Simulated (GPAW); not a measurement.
# AlN: what the settings do to the optical spectrum

How far do the settings move the optical read-outs of AlN? The cell comes from an older database entry, whose edges can differ from later determinations, mostly by under a per cent.

Program: GPAW 26.7.0. Level of theory: DFT, PBE, plane-wave PAW (GPAW data sets), scalar-relativistic, RPA, optical limit. Results are calculated unless marked as measured.

The database entry behind the starting cell differs from later determinations by our own check (inner coordinate u about 0.002 short), so it need not match the best structure at ambient conditions.

## (1) Set-up

The structure is hexagonal, space group P6_3mc (No. 186). Conventional cell: a = 3.113 Å, b = 3.113 Å, c = 4.981 Å, α = 90.00°, β = 90.00°, γ = 120.00°. Nearest to Al lie 4 N at 1.89 Å. Nearest to N lie 4 Al at 1.89 Å. Farther neighbours and most contacts between anions are not listed.

Coordinates:

```cif
data_structure
_symmetry_space_group_name_H-M 'P 1'
_symmetry_Int_Tables_number 1
_cell_length_a 3.1130
_cell_length_b 3.1130
_cell_length_c 4.9810
_cell_angle_alpha 90.000
_cell_angle_beta 90.000
_cell_angle_gamma 120.000
_cell_volume 41.80
loop_
_atom_site_label
_atom_site_type_symbol
_atom_site_fract_x
_atom_site_fract_y
_atom_site_fract_z
_atom_site_occupancy
Al1 Al 0.66667 0.33333 0.50000 1
Al2 Al 0.33333 0.66667 0.00000 1
N3 N 0.66667 0.33333 0.88000 1
N4 N 0.33333 0.66667 0.38000 1
```

## (2) Ground state

First the ground state: is it a metal or has it a gap?

This step: DFT, PBE, plane-wave PAW (GPAW data sets), scalar-relativistic, ground state (GPAW 26.7.0).

gs.py reads:

```python
from ase import Atoms
from ase.dft.bandgap import bandgap
from gpaw import GPAW, PW, FermiDirac

atoms = Atoms(['Al', 'Al', 'N', 'N'],
              cell=[[3.113000000000, 0.000000000000, 0.000000000000],
                    [-1.556500000000, 2.695937082000, 0.000000000000],
                    [0.000000000000, 0.000000000000, 4.981000000000]],
              scaled_positions=[[0.666666666700, 0.333333333300, 0.500000000000],
                                [0.333333333300, 0.666666666700, 0.000000000000],
                                [0.666666666700, 0.333333333300, 0.880000000000],
                                [0.333333333300, 0.666666666700, 0.380000000000]],
              pbc=[True, True, True])
atoms.calc = GPAW(mode=PW(500), xc='PBE', kpts={'size': (9, 9, 5), 'gamma': True},
                  occupations=FermiDirac(0.05), maxiter=150, txt='gs.txt')
print('energy (eV)', atoms.get_potential_energy())
print('Fermi level (eV)', atoms.calc.get_fermi_level())
print('valence electrons', atoms.calc.get_number_of_electrons())
print('gap (eV)', bandgap(atoms.calc, output=None)[0])
print('direct gap (eV)', bandgap(atoms.calc, direct=True, output=None)[0])
atoms.calc.write('gs.gpw')
```

On the command line:

```
$ OMP_NUM_THREADS=1 python gs.py
```

Numbers of over 12 decimals in the logs are rounded to 6 here.

What it wrote:

```text
__  _  _
 | _ |_)|_||  |
 |__||  | ||/\| - 26.7.0

Versions:
  Python: 3.12.14
  ASE:    3.29.0
  Numpy:  2.5.5
  Scipy:  1.18.1
  Libxc:  7.0.0

Input parameters:
  mode=PW(ecut=500.0),
  kpts=MonkhorstPack(size=(9, 9, 5), gamma=True),
  maxiter=150,
  occupations=Occupations(name='fermi-dirac', width=0.05, fixmagmom=False),
  xc=XC(name='PBE')

Diagonalizing LCAO Hamiltonian
Converting LCAO to pw mode

           N

[...]
|          1 |        -6.970 |     2.000 |
|          2 |         0.162 |     2.000 |
[...]
|         12 |        17.302 |     0.000 |
|         13 |        19.295 |     0.000 |

Gap: 4.135 eV
Transition (v -> c):
  (s=0, k=0, n=7, [0.00, 0.00, 0.00]) -> (s=0, k=0, n=8, [0.00, 0.00, 0.00])
No difference between direct/indirect transitions

--- standard output ---
energy (eV) -28.517491
Fermi level (eV) 7.090318
valence electrons 16.0
gap (eV) 4.135265
direct gap (eV) 4.135265
[key lines of the parts left out:]
Converged in 8 steps
Free energy:     -28.517491
dipole moment: (0.000003, -0.000003, -6.805581)  # |e|*Ang
```

The job ended after 11 s (1 thread of Intel Xeon Platinum 8488C (Sapphire Rapids), shared host; peak memory 0.16 GiB).

This step gave:

| Quantity | Value |
| --- | --- |
| energy | -28.52 eV |
| Fermi energy | 7.090 eV |
| gap on the k-mesh | 4.135 eV |
| direct gap on the mesh | 4.135 eV |
| electrons | 16 |

There is a gap, 4.14 eV on this mesh (points off the mesh can give less), so no carriers' term is needed.

## (3) Bands for the response

The response needs many more empty bands than the density does.

This step: DFT, PBE, plane-wave PAW (GPAW data sets), scalar-relativistic, bands at fixed density (GPAW 26.7.0).

nscf.py reads:

```python
from ase.dft.bandgap import bandgap
from gpaw import GPAW, FermiDirac

calc = GPAW('gs.gpw').fixed_density(kpts={'size': (12, 12, 6), 'gamma': True}, nbands=36, convergence={'bands': 30},
                                    occupations=FermiDirac(0.001), txt='nscf.txt')
print('gap (eV)', bandgap(calc, output=None)[0])
print('direct gap (eV)', bandgap(calc, direct=True, output=None)[0])
print('top band over the Fermi level (eV)', min(calc.get_eigenvalues(kpt=k)[29] for k in range(len(calc.get_ibz_k_points()))) - calc.get_fermi_level())
calc.write('full.gpw', mode='all')
```

On the command line:

```
$ OMP_NUM_THREADS=1 python nscf.py
```

What it wrote:

```text
Diagonalizing LCAO Hamiltonian
Converting LCAO to pw mode
convergence criteria:
- Maximum integral of absolute [eigenst]ate change: 4e-08 eV^2 / valence electron
maximum number of iterations: 150

SCF iterations
|iter     |      energy | eigst |  dens |
|iter:   1||             | +3.06 |       |
|iter:   2||             | +1.47 |       |
|iter:   3||             | +0.12 |       |
[...]
|iter:   9||             | -6.41 |       |
|iter:  10||             | -7.11 |       |
|iter:  11||             | -7.63c|       |
SCF steps: 11
  __  _  _
 | _ |_)|_||  |
 |__||  | ||/\| - 26.7.0

Versions:
  Python: 3.12.14
  ASE:    3.29.0
  Numpy:  2.5.5
  Scipy:  1.18.1
  Libxc:  7.0.0

Input parameters:
  mode=PW(ecut=500.0),
  convergence={'bands': 30},
  gpts=array([18, 18, 27]),
  kpts=MonkhorstPack(size=(12, 12, 6), gamma=True),
  maxiter=150,
  nbands=36,
  occupations=Occupations(name='fermi-dirac', width=0.001, fixmagmom=False),
  parallel={},
  xc=XC(name='PBE')

--- standard output ---
gap (eV) 4.135265
direct gap (eV) 4.135265
top band over the Fermi level (eV) 27.614677
```

Wall time 55 s (1 thread); peak memory 0.24 GiB.

## (4) Dielectric function, RPA

Transitions between filled and empty bands, summed over the zone, give the optical response, so mesh, band count and broadening shape it.

The induced potential is part of this response.

This step: DFT, PBE, plane-wave PAW (GPAW data sets), scalar-relativistic, RPA, optical limit (GPAW 26.7.0).

df.py reads:

```python
from gpaw.response.df import DielectricFunction

df = DielectricFunction('full.gpw', frequencies={'type': 'nonlinear', 'domega0': 0.03, 'omega2': 8},
                        ecut=50,
                        eta=0.15,
                        nbands=30,
                        txt='df.txt')
for direction in ['x', 'z']:
    df.get_dielectric_function(xc='RPA', direction=direction, filename=f'df_{direction}.csv')
```

On the command line:

```
$ OMP_NUM_THREADS=1 python df.py
```

What it wrote:

```text
Using integrator: PointIntegrator
NonLinearFrequencyDescriptor(from 0.000 to 47.611 eV, 459 points)
Nonperiodic BCs:  [False False False]
Using integrator: PointIntegrator
NonLinearFrequencyDescriptor(from 0.000 to 47.611 eV, 459 points)
Nonperiodic BCs:  [False False False]

Calculating chi0 body with:
    Ground state adapter containing:
    Number of spins: 1
    Number of kpoints: 864
    Number of irreducible kpoints: 100
    Number of completely occupied states: 8
    Number of partially occupied states: 8

    Linear response parametrization:
    q_c: [0.0, 0.0, 0.0]
[...]
Calculating chi0 optical extensions with:
    Ground state adapter containing:
    Number of spins: 1
    Number of kpoints: 864
    Number of irreducible kpoints: 100
    Number of completely occupied states: 8
    Number of partially occupied states: 8

    Linear response parametrization:
    Number of frequency points: 459
    Planewave cutoff: 50.0
    Number of bands: 30
    Number of planewaves: 35
    Broadening (eta): 0.15
Integrating chi0 head and wings.

Symmetries of q_c:
    Direct symmetries (Uq -> q): 6
    Indirect symmetries (TUq -> q): 6
In total 12 allowed symmetries.

100 groups of equivalent kpoints. 88.425926% reduction.

Integral kind: spectral function wings
```

It took 8.1 s on 1 thread; peak memory 0.23 GiB.

Read-outs, printed or worked out from the files:

- electronic dielectric constant ε∞, mean over x, y and z (by symmetry where fewer were run): 4.350
- main peak of Im epsilon, first axis: 7.932 eV

Values under the direct gap are tails of Lorentzian lines. Im ε against photon energy; read off at these points:

| photon energy (eV) | E ∥ x | E ∥ z |
| --- | --- | --- |
| 0.000 | 0 | 0 |
| 0.250 | 0.00346 | 0.00401 |
| 0.500 | 0.00697 | 0.00808 |
| 0.750 | 0.0106 | 0.0123 |
| 1.000 | 0.0144 | 0.0167 |
| 1.250 | 0.0184 | 0.0214 |
| 1.500 | 0.0227 | 0.0265 |
| 1.750 | 0.0274 | 0.0321 |
| 2.000 | 0.0327 | 0.0385 |
| 2.250 | 0.0386 | 0.0457 |
| 2.500 | 0.0455 | 0.0543 |
| 2.750 | 0.0537 | 0.0646 |
| 3.000 | 0.0637 | 0.0776 |
| 3.250 | 0.0764 | 0.0948 |
| 3.500 | 0.0937 | 0.120 |
| 3.750 | 0.120 | 0.166 |
| 4.000 | 0.173 | 0.303 |
| 4.250 | 0.345 | 0.439 |
| 4.500 | 0.414 | 0.863 |
| 4.750 | 0.866 | 0.820 |
| 5.000 | 0.916 | 0.753 |
| 5.250 | 1.53 | 1.70 |
| 5.500 | 1.18 | 1.61 |
| 5.750 | 1.68 | 2.39 |
| 6.000 | 2.66 | 4.22 |
| 6.250 | 3.07 | 4.75 |
| 6.500 | 4.19 | 7.02 |
| 6.750 | 5.70 | 8.66 |
| 6.930 | 5.64 | 8.96 |
| 7.000 | 5.80 | 8.79 |
| 7.250 | 6.30 | 7.54 |
| 7.500 | 6.91 | 6.90 |
| 7.750 | 7.75 | 6.26 |
| 7.907 | 8.06 | 5.59 |
| 8.000 | 7.85 | 5.43 |
| 8.250 | 5.75 | 3.76 |
| 8.500 | 6.60 | 3.71 |
| 8.578 | 6.72 | 3.55 |
| 8.750 | 5.60 | 3.36 |
| 9.000 | 4.81 | 3.35 |
| 9.250 | 3.89 | 4.52 |
| 9.416 | 4.01 | 5.74 |
| 9.500 | 3.95 | 5.43 |
| 9.750 | 3.81 | 4.88 |
| 10.000 | 3.59 | 4.48 |
| 10.250 | 3.65 | 4.59 |
| 10.500 | 3.45 | 3.83 |
| 10.750 | 4.10 | 3.66 |
| 10.881 | 4.38 | 3.42 |
| 11.000 | 3.97 | 3.16 |
| 11.250 | 3.30 | 2.98 |
| 11.500 | 3.70 | 3.61 |
| 11.750 | 3.89 | 4.34 |
| 12.000 | 3.86 | 4.52 |
| 12.250 | 4.03 | 4.75 |
| 12.500 | 4.48 | 4.44 |
| 12.585 | 4.51 | 4.36 |
| 12.750 | 4.03 | 3.75 |
| 13.000 | 4.08 | 3.86 |
| 13.250 | 4.16 | 4.30 |
| 13.500 | 3.43 | 3.17 |
| 13.750 | 3.55 | 2.83 |

The most distinct maxima of the Im ε (E ∥ x) lie at 7.91, 8.58 and 12.59 eV, the highest at 7.91 eV. 

## (5) Scissors of 0.4 eV

A scissors shift moves all empty bands up rigidly, as a cheap stand-in for the quasiparticle correction.

Edit df.py of step 4 so:

```diff
@@ -6,2 +6,3 @@
                         nbands=30,
+                        eshift=0.4,
                         txt='df.txt')
```

On the command line:

```
$ OMP_NUM_THREADS=1 python df.py
```

What it wrote:

```text
Using integrator: PointIntegrator
NonLinearFrequencyDescriptor(from 0.000 to 47.611 eV, 459 points)
Nonperiodic BCs:  [False False False]
Using integrator: PointIntegrator
NonLinearFrequencyDescriptor(from 0.000 to 47.611 eV, 459 points)
Nonperiodic BCs:  [False False False]

Calculating chi0 body with:
    Ground state adapter containing:
    Number of spins: 1
    Number of kpoints: 864
    Number of irreducible kpoints: 100
    Number of completely occupied states: 8
    Number of partially occupied states: 8

    Linear response parametrization:
    q_c: [0.0, 0.0, 0.0]
[...]
Calculating chi0 optical extensions with:
    Ground state adapter containing:
    Number of spins: 1
    Number of kpoints: 864
    Number of irreducible kpoints: 100
    Number of completely occupied states: 8
    Number of partially occupied states: 8

    Linear response parametrization:
    Number of frequency points: 459
    Planewave cutoff: 50.0
    Number of bands: 30
    Number of planewaves: 35
    Broadening (eta): 0.15
Integrating chi0 head and wings.

Symmetries of q_c:
    Direct symmetries (Uq -> q): 6
    Indirect symmetries (TUq -> q): 6
In total 12 allowed symmetries.

100 groups of equivalent kpoints. 88.425926% reduction.

Integral kind: spectral function wings
```

Elapsed: 8 s, on 1 thread; peak memory 0.23 GiB.

Read-outs, printed or worked out from the files:

| Item | Value |
| --- | --- |
| electronic dielectric constant ε∞, mean over x, y and z (by symmetry where fewer were run) | 4.208 |
| main peak of Im epsilon, first axis | 8.329 eV |

The runs together, line E ∥ x. Im ε, E ∥ x against photon energy; read off at these points:

| photon energy (eV) | base run | scissors of 0.4 eV |
| --- | --- | --- |
| 0.00 | 0 | 0 |
| 0.50 | 0.00697 | 0.00595 |
| 1.00 | 0.0144 | 0.0122 |
| 1.50 | 0.0227 | 0.0192 |
| 2.00 | 0.0327 | 0.0273 |
| 2.50 | 0.0455 | 0.0373 |
| 3.00 | 0.0637 | 0.0507 |
| 3.50 | 0.0937 | 0.0702 |
| 4.00 | 0.173 | 0.104 |
| 4.50 | 0.414 | 0.219 |
| 5.00 | 0.916 | 0.524 |
| 5.50 | 1.18 | 1.16 |
| 6.00 | 2.66 | 1.28 |
| 6.50 | 4.19 | 2.87 |
| 7.00 | 5.80 | 4.89 |
| 7.50 | 6.91 | 6.23 |
| 7.91 | 8.06 | 6.97 |
| 8.00 | 7.85 | 7.48 |
| 8.33 | 5.72 | 8.10 |
| 8.50 | 6.60 | 6.89 |
| 8.58 | 6.71 | 6.09 |
| 9.00 | 4.81 | 6.62 |
| 9.50 | 3.95 | 4.29 |
| 10.00 | 3.59 | 3.82 |
| 10.50 | 3.45 | 3.62 |
| 10.88 | 4.38 | 3.43 |
| 11.00 | 3.97 | 3.61 |
| 11.50 | 3.70 | 3.60 |
| 12.00 | 3.86 | 3.73 |
| 12.50 | 4.48 | 3.83 |
| 12.59 | 4.50 | 3.92 |
| 13.00 | 4.08 | 4.51 |
| 13.50 | 3.43 | 4.32 |

ε∞ goes from 4.35 to 4.21 and the main peak goes from 7.93 to 8.33 eV, at about the same cost with the bands' step included (this step alone took 8 s, against 8.1 s).

## (6) Scissors of 0.8 eV

The gap is opened by hand; the transitions move up and the static response falls.

Edit df.py of step 5 so:

```diff
@@ -6,3 +6,3 @@
                         nbands=30,
-                        eshift=0.4,
+                        eshift=0.8,
                         txt='df.txt')
```

On the command line:

```
$ OMP_NUM_THREADS=1 python df.py
```

What it wrote:

```text
Using integrator: PointIntegrator
NonLinearFrequencyDescriptor(from 0.000 to 47.611 eV, 459 points)
Nonperiodic BCs:  [False False False]
Using integrator: PointIntegrator
NonLinearFrequencyDescriptor(from 0.000 to 47.611 eV, 459 points)
Nonperiodic BCs:  [False False False]

Calculating chi0 body with:
    Ground state adapter containing:
    Number of spins: 1
    Number of kpoints: 864
    Number of irreducible kpoints: 100
    Number of completely occupied states: 8
    Number of partially occupied states: 8

    Linear response parametrization:
    q_c: [0.0, 0.0, 0.0]
[...]
Calculating chi0 optical extensions with:
    Ground state adapter containing:
    Number of spins: 1
    Number of kpoints: 864
    Number of irreducible kpoints: 100
    Number of completely occupied states: 8
    Number of partially occupied states: 8

    Linear response parametrization:
    Number of frequency points: 459
    Planewave cutoff: 50.0
    Number of bands: 30
    Number of planewaves: 35
    Broadening (eta): 0.15
Integrating chi0 head and wings.

Symmetries of q_c:
    Direct symmetries (Uq -> q): 6
    Indirect symmetries (TUq -> q): 6
In total 12 allowed symmetries.

100 groups of equivalent kpoints. 88.425926% reduction.

Integral kind: spectral function wings
```

Run time: 8.2 s. Hardware: 1 thread; peak memory 0.23 GiB.

This step gave:

```
electronic dielectric constant ε∞, mean over x, y and z (by symmetry where fewer were run) : 4.078
main peak of Im epsilon, first axis                                                        : 8.732 eV
```

The runs together, line E ∥ x. Table of Im ε, E ∥ x by photon energy; read off at these points:

| photon energy (eV) | base run | scissors of 0.8 eV |
| --- | --- | --- |
| 0.00 | 0 | 0 |
| 0.50 | 0.00697 | 0.00514 |
| 1.00 | 0.0144 | 0.0105 |
| 1.50 | 0.0227 | 0.0164 |
| 2.00 | 0.0327 | 0.0231 |
| 2.50 | 0.0455 | 0.0312 |
| 3.00 | 0.0637 | 0.0416 |
| 3.50 | 0.0937 | 0.0556 |
| 4.00 | 0.173 | 0.0768 |
| 4.50 | 0.414 | 0.117 |
| 5.00 | 0.916 | 0.298 |
| 5.50 | 1.18 | 0.752 |
| 6.00 | 2.66 | 1.50 |
| 6.50 | 4.19 | 1.50 |
| 7.00 | 5.80 | 3.01 |
| 7.50 | 6.91 | 5.60 |
| 7.91 | 8.06 | 6.27 |
| 8.00 | 7.85 | 6.41 |
| 8.50 | 6.60 | 7.74 |
| 8.58 | 6.71 | 7.76 |
| 8.70 | 5.95 | 8.04 |
| 9.00 | 4.81 | 6.00 |
| 9.50 | 3.95 | 5.99 |
| 10.00 | 3.59 | 3.96 |
| 10.50 | 3.45 | 3.79 |
| 10.88 | 4.38 | 3.61 |
| 11.00 | 3.97 | 3.66 |
| 11.50 | 3.70 | 3.92 |
| 12.00 | 3.86 | 3.36 |
| 12.50 | 4.48 | 3.82 |
| 12.59 | 4.50 | 3.96 |
| 13.00 | 4.08 | 3.94 |
| 13.50 | 3.43 | 4.22 |

ε∞ goes from 4.35 to 4.08 and the main peak goes from 7.93 to 8.73 eV, at about the same cost with the bands' step included (this step alone took 8.2 s, against 8.1 s).

## (7) Scissors of 1.2 eV

Edit df.py of step 6 so:

```diff
@@ -6,3 +6,3 @@
                         nbands=30,
-                        eshift=0.8,
+                        eshift=1.2,
                         txt='df.txt')
```

On the command line:

```
$ OMP_NUM_THREADS=1 python df.py
```

What it wrote:

```text
Using integrator: PointIntegrator
NonLinearFrequencyDescriptor(from 0.000 to 47.611 eV, 459 points)
Nonperiodic BCs:  [False False False]
Using integrator: PointIntegrator
NonLinearFrequencyDescriptor(from 0.000 to 47.611 eV, 459 points)
Nonperiodic BCs:  [False False False]

Calculating chi0 body with:
    Ground state adapter containing:
    Number of spins: 1
    Number of kpoints: 864
    Number of irreducible kpoints: 100
    Number of completely occupied states: 8
    Number of partially occupied states: 8

    Linear response parametrization:
    q_c: [0.0, 0.0, 0.0]
[...]
Calculating chi0 optical extensions with:
    Ground state adapter containing:
    Number of spins: 1
    Number of kpoints: 864
    Number of irreducible kpoints: 100
    Number of completely occupied states: 8
    Number of partially occupied states: 8

    Linear response parametrization:
    Number of frequency points: 459
    Planewave cutoff: 50.0
    Number of bands: 30
    Number of planewaves: 35
    Broadening (eta): 0.15
Integrating chi0 head and wings.

Symmetries of q_c:
    Direct symmetries (Uq -> q): 6
    Indirect symmetries (TUq -> q): 6
In total 12 allowed symmetries.

100 groups of equivalent kpoints. 88.425926% reduction.

Integral kind: spectral function wings
```

Run time: 8.1 s. Hardware: 1 thread; peak memory 0.23 GiB.

Numbers from this step:

| Item | Value |
| --- | --- |
| electronic dielectric constant ε∞, mean over x, y and z (by symmetry where fewer were run) | 3.960 |
| main peak of Im epsilon, first axis | 9.131 eV |

The runs together, line E ∥ x. Im ε, E ∥ x against photon energy; read off at these points:

| photon energy (eV) | base run | scissors of 1.2 eV |
| --- | --- | --- |
| 0.000 | 0 | 0 |
| 0.250 | 0.00346 | 0.00222 |
| 0.500 | 0.00697 | 0.00447 |
| 0.750 | 0.0106 | 0.00676 |
| 1.000 | 0.0144 | 0.00913 |
| 1.250 | 0.0184 | 0.0116 |
| 1.500 | 0.0227 | 0.0142 |
| 1.750 | 0.0274 | 0.0169 |
| 2.000 | 0.0327 | 0.0199 |
| 2.250 | 0.0386 | 0.0230 |
| 2.500 | 0.0455 | 0.0265 |
| 2.750 | 0.0537 | 0.0304 |
| 3.000 | 0.0637 | 0.0348 |
| 3.250 | 0.0764 | 0.0398 |
| 3.500 | 0.0937 | 0.0455 |
| 3.750 | 0.120 | 0.0523 |
| 4.000 | 0.173 | 0.0604 |
| 4.250 | 0.345 | 0.0706 |
| 4.500 | 0.414 | 0.0838 |
| 4.750 | 0.866 | 0.102 |
| 5.000 | 0.916 | 0.131 |
| 5.250 | 1.53 | 0.196 |
| 5.500 | 1.18 | 0.390 |
| 5.750 | 1.68 | 0.456 |
| 6.000 | 2.66 | 0.936 |
| 6.250 | 3.07 | 1.01 |
| 6.500 | 4.19 | 1.43 |
| 6.750 | 5.70 | 1.22 |
| 7.000 | 5.80 | 1.89 |
| 7.250 | 6.30 | 2.77 |
| 7.500 | 6.91 | 3.14 |
| 7.750 | 7.75 | 4.54 |
| 7.907 | 8.06 | 5.63 |
| 8.000 | 7.85 | 5.70 |
| 8.250 | 5.75 | 6.01 |
| 8.500 | 6.60 | 6.18 |
| 8.578 | 6.72 | 6.21 |
| 8.750 | 5.60 | 7.22 |
| 9.000 | 4.81 | 7.79 |
| 9.153 | 4.05 | 8.08 |
| 9.250 | 3.89 | 7.46 |
| 9.500 | 3.95 | 5.71 |
| 9.750 | 3.81 | 6.76 |
| 10.000 | 3.59 | 5.40 |
| 10.250 | 3.65 | 4.56 |
| 10.500 | 3.45 | 3.93 |
| 10.750 | 4.10 | 3.90 |
| 10.881 | 4.38 | 3.79 |
| 11.000 | 3.97 | 3.83 |
| 11.250 | 3.30 | 3.59 |
| 11.500 | 3.70 | 3.61 |
| 11.750 | 3.89 | 3.52 |
| 12.000 | 3.86 | 4.28 |
| 12.250 | 4.03 | 3.78 |
| 12.500 | 4.48 | 3.34 |
| 12.585 | 4.51 | 3.49 |
| 12.750 | 4.03 | 3.74 |
| 13.000 | 4.08 | 3.97 |
| 13.250 | 4.16 | 3.86 |
| 13.500 | 3.43 | 4.13 |
| 13.750 | 3.55 | 4.52 |

ε∞ goes from 4.35 to 3.96 and the main peak goes from 7.93 to 9.13 eV, at about the same cost with the bands' step included (this step alone took 8.1 s, against 8.1 s).

[end of part 1 of 2]

[Machine, clock and banner lines and Python warnings are left out of the logs.]

[Logs are printed without paths, hosts, clocks, repeated set-up lines and the standing remarks that a program may print on its own settings, such as how far it seeks lower states.]

[Hosts, paths, dates, database ids (printed as entryN), source tags and the programs' standing remarks are cut or masked in the printed files.]
